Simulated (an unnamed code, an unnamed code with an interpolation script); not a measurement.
## Na2H4Pt (I4/mmm): what limits a Wannier interpolation of GW

Aim: vary the Wannier model and the GW settings for Na2H4Pt (I4/mmm) and see what the interpolated bands lose.

Main program and level: unnamed code; maximally localised Wannier functions, LDA, plane waves, PAW; PAW set soft_1.

Most raw output is cut from this account.

## Step 1: The structure

The structure is tetragonal, space group I4/mmm (No. 139). Conventional cell: a = 5.270 Å, b = 5.270 Å, c = 6.800 Å, α = 90.00°, β = 90.00°, γ = 90.00°. Na has 8 H at 2.54 Å nearest. Nearest to H lie 1 Pt at 1.59 Å and 2 H at 2.26 Å and 4 Na at 2.54 Å. Nearest to Pt lie 4 H at 1.59 Å. Farther neighbours are not listed.

The cell and positions come from the Crystallography Open Database and are kept as given unless a step says otherwise. Spin-orbit coupling is left out unless a step names it.

## Step 2: Wannier model on 8×8×8

input.yaml reads:

```yaml
crystal:
  lattice:
    - [-2.635, 2.635, 3.4]
    - [2.635, -2.635, 3.4]
    - [2.635, 2.635, -3.4]
  atoms:
    - { symbol: Na, position: [0.75, 0.25, 0.5] }
    - { symbol: Na, position: [0.25, 0.75, 0.5] }
    - { symbol: H, position: [0.214, 0.214, 0.428] }
    - { symbol: H, position: [0.214, 0.786, 0.0] }
    - { symbol: H, position: [0.786, 0.786, 0.572] }
    - { symbol: H, position: [0.786, 0.214, 0.0] }
    - { symbol: Pt, position: [0.0, 0.0, 0.0] }
kpoints:
  mp_grid: { grid: [4, 4, 4] }
hamiltonian:
  xc: lda
  pseudopotentials: { kind: paw, paw: { folder: soft_1 }, xc_functional: pbe }
scf:
  occupations: { method: fixed }
  n_extra_bands: 50
output:
  wannier:
    kmesh: [8, 8, 8]
    projections:
      - { species: H, l: s, shell: 1 }
      - { species: Na, l: s, shell: 3 }
      - { species: Pt, l: d, shell: 5 }
    minimise: true
    write_hr: true
    seedname: w
    conv_tol: 1.0e-06
    max_iter: 20000
    stability_check: false
    disentanglement:
      window: [0.13, 14.09]
      frozen_window: [0.13, 6.29]
      conv_tol: 1.0e-08
```

On the command line:

```console
dft run input.yaml --threads 8 --pin off --max-ram 18432MiB --backend cpu --events-out ev --progress --plain --runs-dir out
```

Wall time 10 s (8 threads of AMD EPYC 7B13 (Zen 3), shared host); peak memory 1.7 GiB.

The run ended with an error after its SCF cycle had converged; no result of it is taken.

The program's message: “Error: <dir> a combination of the trial orbitals is all but absent from every band inside the outer window at ik = 0: its weight there is 2.4e-15 of the largest combination's or less, which the comput …”

## Step 3: Wannier model on 8×8×8

Changes to input.yaml since step 2:

```diff
@@ -27,2 +27,3 @@
       - { species: Na, l: s, shell: 3 }
+      - { species: Pt, l: s, shell: 6 }
       - { species: Pt, l: d, shell: 5 }
@@ -35,3 +36,3 @@
     disentanglement:
-      window: [0.13, 14.09]
+      window: [0.13, 24.39]
       frozen_window: [0.13, 6.29]
```

Run time: 15 s. Hardware: 8 threads; peak memory 1.7 GiB.

The run ended with an error after its SCF cycle had converged; no result of it is taken.

The program's message: “Error: <dir> a combination of the trial orbitals is all but absent from every band inside the outer window at ik = 292: its weight there is 2.7e-15 of the largest combination's or less, which the comp …”

## Step 4: Wannier model on 8×8×8

Localised functions give a small Hamiltonian that interpolates between mesh points at no cost.

Changes to input.yaml since step 3:

```diff
@@ -36,4 +36,4 @@
     disentanglement:
-      window: [0.13, 24.39]
-      frozen_window: [0.13, 6.29]
+      window: [-3.74, 20.38]
+      frozen_window: [-3.74, 6.29]
       conv_tol: 1.0e-08
```

The job ended after 58 s (8 threads; peak memory 1.7 GiB; 5 min of CPU time).

This step gave:

| Property | Result |
| --- | --- |
| gauge-invariant spread | 16.97 Å² |
| diagonal spread | 0.003442 Å² |
| off-diagonal spread | 1.382 Å² |
| total spread | 18.35 Å² |
| least projectability | 2.16e-7 |
| localisation steps | 4519 |
| disentanglement steps | 2882 |
| r.m.s. interpolation error | 0.003501 eV |
| r.m.s. error near the gap | 0.003906 eV |

Near the gap the model misses directly solved bands by 3.9 meV r.m.s. and by 45 meV at most in the window tested. This tests the starting bands, not the corrections carried with them.

Frozen up to 3.97 eV; above it the model need not follow the bands. The electronic bands at the labelled points (eV, zero at the valence-band top):

| point | band 17 | band 18 | band 19 | band 20 | band 21 | band 22 | band 23 | band 24 |
| --- | --- | --- | --- | --- | --- | --- | --- | --- |
| Γ | -0.76 | -0.67 | -0.37 | -0.37 | 6.41 | 7.43 | 8.42 | 10.51 |
| halfway | -0.83 | -0.65 | -0.56 | -0.13 | 5.21 | 5.99 | 8.73 | 10.88 |
| X | -0.90 | -0.84 | -0.52 | -0.33 | 4.19 | 4.39 | 9.25 | 11.28 |
| halfway | -1.06 | -0.64 | -0.52 | -0.30 | 3.11 | 6.41 | 9.22 | 10.69 |
| P | -1.06 | -0.54 | -0.54 | -0.28 | 2.77 | 7.75 | 9.17 | 9.85 |
| halfway | -0.97 | -0.61 | -0.53 | -0.24 | 3.48 | 7.14 | 8.95 | 9.28 |
| N | -0.79 | -0.64 | -0.36 | -0.22 | 4.43 | 6.74 | 8.21 | 8.95 |
| halfway | -0.77 | -0.75 | -0.31 | -0.23 | 5.13 | 7.08 | 8.56 | 9.70 |
| Γ | -0.76 | -0.67 | -0.37 | -0.37 | 6.41 | 7.43 | 8.42 | 10.51 |
| halfway | -0.95 | -0.47 | -0.43 | -0.43 | 3.37 | 7.58 | 7.87 | 8.86 |
| M | -1.08 | -0.53 | -0.53 | -0.03 | 1.97 | 5.26 | 8.25 | 8.29 |
| halfway | -1.03 | -0.55 | -0.53 | -0.02 | 2.05 | 5.46 | 8.15 | 8.34 |
| S | -0.90 | -0.60 | -0.55 | 0.00 | 2.28 | 6.02 | 7.83 | 8.43 |
| jump to S0 | -0.90 | -0.60 | -0.55 | 0.00 | 2.28 | 6.02 | 7.83 | 8.43 |
| halfway | -0.77 | -0.68 | -0.27 | -0.10 | 4.49 | 6.73 | 8.50 | 9.52 |
| Γ | -0.76 | -0.67 | -0.37 | -0.37 | 6.41 | 7.43 | 8.42 | 10.51 |
| jump to X | -0.90 | -0.84 | -0.52 | -0.33 | 4.19 | 4.39 | 9.25 | 11.28 |
| halfway | -1.05 | -0.84 | -0.52 | -0.14 | 3.48 | 5.29 | 8.61 | 10.35 |
| R | -1.04 | -0.69 | -0.53 | 0.00 | 2.58 | 6.42 | 7.34 | 8.99 |
| jump to G | -1.04 | -0.69 | -0.53 | 0.00 | 2.58 | 6.42 | 7.33 | 8.99 |
| halfway | -1.06 | -0.58 | -0.53 | -0.01 | 2.13 | 5.65 | 7.96 | 8.48 |
| M | -1.08 | -0.53 | -0.53 | -0.03 | 1.97 | 5.26 | 8.25 | 8.29 |

The same for Kohn-Sham, solved directly:

| point | band 17 | band 18 | band 19 | band 20 | band 21 | band 22 | band 23 | band 24 |
| --- | --- | --- | --- | --- | --- | --- | --- | --- |
| Γ | -0.76 | -0.67 | -0.37 | -0.37 | 6.15 | 6.38 | 7.23 | 7.97 |
| X | -0.90 | -0.84 | -0.52 | -0.33 | 4.01 | 4.14 | 7.11 | 8.31 |
| P | -1.06 | -0.54 | -0.54 | -0.28 | 2.77 | 6.72 | 8.04 | 8.04 |
| N | -0.79 | -0.64 | -0.36 | -0.22 | 4.37 | 5.79 | 6.64 | 7.34 |
| Γ | -0.76 | -0.67 | -0.37 | -0.37 | 6.15 | 6.38 | 7.23 | 7.97 |
| M | -1.08 | -0.53 | -0.53 | -0.03 | 1.97 | 4.55 | 6.18 | 8.24 |
| S | -0.90 | -0.60 | -0.55 | 0.00 | 2.29 | 5.04 | 6.56 | 7.25 |
| S0 | -0.90 | -0.60 | -0.55 | 0.00 | 2.29 | 5.04 | 6.56 | 7.25 |
| Γ | -0.76 | -0.67 | -0.37 | -0.37 | 6.15 | 6.38 | 7.23 | 7.97 |
| X | -0.90 | -0.84 | -0.52 | -0.33 | 4.01 | 4.14 | 7.11 | 8.31 |
| R | -1.04 | -0.69 | -0.53 | 0.00 | 2.57 | 5.49 | 6.59 | 6.80 |
| G | -1.04 | -0.69 | -0.53 | 0.00 | 2.57 | 5.49 | 6.59 | 6.80 |
| M | -1.08 | -0.53 | -0.53 | -0.03 | 1.97 | 4.55 | 6.18 | 8.24 |

## Step 5: Wannier model on 4×4×4

Changes to input.yaml since step 4:

```diff
@@ -23,3 +23,3 @@
   wannier:
-    kmesh: [8, 8, 8]
+    kmesh: [4, 4, 4]
     projections:
```

The job ended after 2.8 s (8 threads; peak memory 0.59 GiB).

The run ended with an error after its SCF cycle had converged; no result of it is taken.

The program's message: “Error: <dir> a combination of the trial orbitals is all but absent from the optimal subspace at ik = 2: its weight there is 2.7e-15 of the largest combination's or less, which the computation cannot t …”

## Step 6: A faulty Wannier input

Changes to input.yaml since step 5:

```diff
@@ -37,3 +37,3 @@
       window: [-3.74, 20.38]
-      frozen_window: [-3.74, 6.29]
+      frozen_window: [-3.74, 19.88]
       conv_tol: 1.0e-08
```

It took 2.7 s on 8 threads; peak memory 0.59 GiB.

The run ended with an error after its SCF cycle had converged; no result of it is taken.

The program's message: “Error: <dir> frozen window holds 24 > num_wann = 12 bands at ik = 0 (ik counts from 0, the k-points of the .win, .mmn and .eig files from 1)”

The fault put into this input: a frozen window with more states than functions.

## Step 7: G0W0: 4×4×4 mesh, 393 empty bands, screening to 150 eV, PAW set soft_1 files

Now the one-shot GW correction: screening in the RPA, then the self-energy of the levels asked for.

This step: G0W0 on LDA, plane waves, PAW; PAW set soft_1.

input.yaml, the sections that differ from step 6:

```yaml
scf:
  occupations: { method: fixed }
gw:
  n_empty_bands: 393
  ecut_chi: 150.0
  qp_bands: [v8, c1]
  screening: { model: contour_deformation }
# crystal, kpoints, hamiltonian: as in step 6
# output: removed
```

Run time: 2 min. Hardware: 8 threads; peak memory 2.4 GiB; 14 min of CPU time.

The G0W0 gap on the mesh is 3.697 eV.

## Step 8: G0W0: 2×2×2 mesh, 393 empty bands, screening to 150 eV, PAW set soft_1 files

Changes to input.yaml since step 7:

```diff
@@ -14,3 +14,3 @@
 kpoints:
-  mp_grid: { grid: [4, 4, 4] }
+  mp_grid: { grid: [2, 2, 2] }
 hamiltonian:
```

The job ended after 8.3 s (8 threads; peak memory 1.3 GiB).

The G0W0 gap on the mesh is 3.673 eV.

## Step 9: G0W0: 4×4×4 mesh, 183 empty bands, screening to 90 eV, PAW set soft_1 files

Changes to input.yaml since step 8:

```diff
@@ -14,3 +14,3 @@
 kpoints:
-  mp_grid: { grid: [2, 2, 2] }
+  mp_grid: { grid: [4, 4, 4] }
 hamiltonian:
@@ -21,4 +21,4 @@
 gw:
-  n_empty_bands: 393
-  ecut_chi: 150.0
+  n_empty_bands: 183
+  ecut_chi: 90
   qp_bands: [v8, c1]
```

It took 27 s on 8 threads; peak memory 1 GiB; 2.9 min of CPU time.

The G0W0 gap on the mesh is 3.581 eV.

## Step 10: G0W0: 4×4×4 mesh, 393 empty bands, screening to 150 eV, plasmon pole, PAW set soft_1 files

Changes to input.yaml since step 9:

```diff
@@ -21,5 +21,5 @@
 gw:
-  n_empty_bands: 183
-  ecut_chi: 90
+  n_empty_bands: 393
+  ecut_chi: 150.0
   qp_bands: [v8, c1]
-  screening: { model: contour_deformation }
+  screening: { model: godby_needs }
```

Wall time 2.5 min (8 threads); peak memory 2.4 GiB.

The G0W0 gap on the mesh is 3.690 eV.

## Step 11: Interpolated results

Times are wall times on 8 threads of AMD EPYC 7B13 (Zen 3), shared host, good to a factor of about two.

| GW mesh | empty bands | cutoff (eV) | frequency | gap on mesh (eV) | gap over zone (eV) | direct gap (eV) | valence width (eV) | GW time |
| --- | --- | --- | --- | --- | --- | --- | --- | --- |
| 4×4×4 | 393 | 150 | contour deformation | 3.697 | 3.670 | 3.697 | 6.021 | 2 min |
| 2×2×2 | 393 | 150 | contour deformation | 3.673 | 3.596 | 3.664 | 6.046 | 8.3 s |
| 4×4×4 | 183 | 90 | contour deformation | 3.581 | 3.554 | 3.581 | 6.050 | 27 s |
| 4×4×4 | 393 | 150 | plasmon pole | 3.690 | 3.666 | 3.690 | 6.265 | 2.5 min |

## Step 12: Summary of results

```
4×4×4 mesh, 393 empty bands, screening to 150 eV, PAW set soft_1 files               : 3.67 eV
2×2×2 mesh, 393 empty bands, screening to 150 eV, PAW set soft_1 files               : 3.60 eV
4×4×4 mesh, 183 empty bands, screening to 90 eV, PAW set soft_1 files                : 3.55 eV
4×4×4 mesh, 393 empty bands, screening to 150 eV, plasmon pole, PAW set soft_1 files : 3.67 eV
```

**Reading.** The largest change, −0.12 eV in the gap over the zone, comes with 4×4×4 mesh, 183 empty bands, screening to 90 eV, PAW set soft_1 files. The first run is a reference, not a converged one, and where a row moves several settings no single cause can be named. Rows on another GW mesh add that mesh's corrections to the bands of the one model. With 2×2×2 mesh, 393 empty bands, screening to 150 eV, PAW set soft_1 files the gap over the zone moves by −0.07 eV and that on the mesh by −0.02 eV. With 4×4×4 mesh, 183 empty bands, screening to 90 eV, PAW set soft_1 files the gap over the zone moves by −0.12 eV and that on the mesh by −0.12 eV. With 4×4×4 mesh, 393 empty bands, screening to 150 eV, plasmon pole, PAW set soft_1 files the gap over the zone moves by −0.004 eV and that on the mesh by −0.01 eV. Gaps over the zone and on the mesh differ where an edge lies off the mesh, or where a GW run starts from another density: the starting gap over the zone is 1.976 eV, on the GW meshes it is 1.999 eV and 2.010 eV. The runs have no spin polarisation. For a closed low-spin shell that is the natural state; where a d or f shell is open it is a constraint, and the gap is then not the crystal's own. With d states at the gap, one-shot GW leans hard on its start. The many-body steps are scalar-relativistic: spin-orbit coupling is not in them.

[Paths, hosts, dates, memory and timing lines, banners, echoed tables and standing remarks are left out of the program output.]

[Logs are printed without paths, hosts, clocks, repeated set-up lines and the standing remarks that a program may print on its own settings, such as how far it seeks lower states.]

[Runs of the session that timed out or met a known fault of the program may be left out.]

[Hosts, paths, dates, database ids (printed as entryN), source tags and the programs' standing remarks are cut or masked in the printed files.]
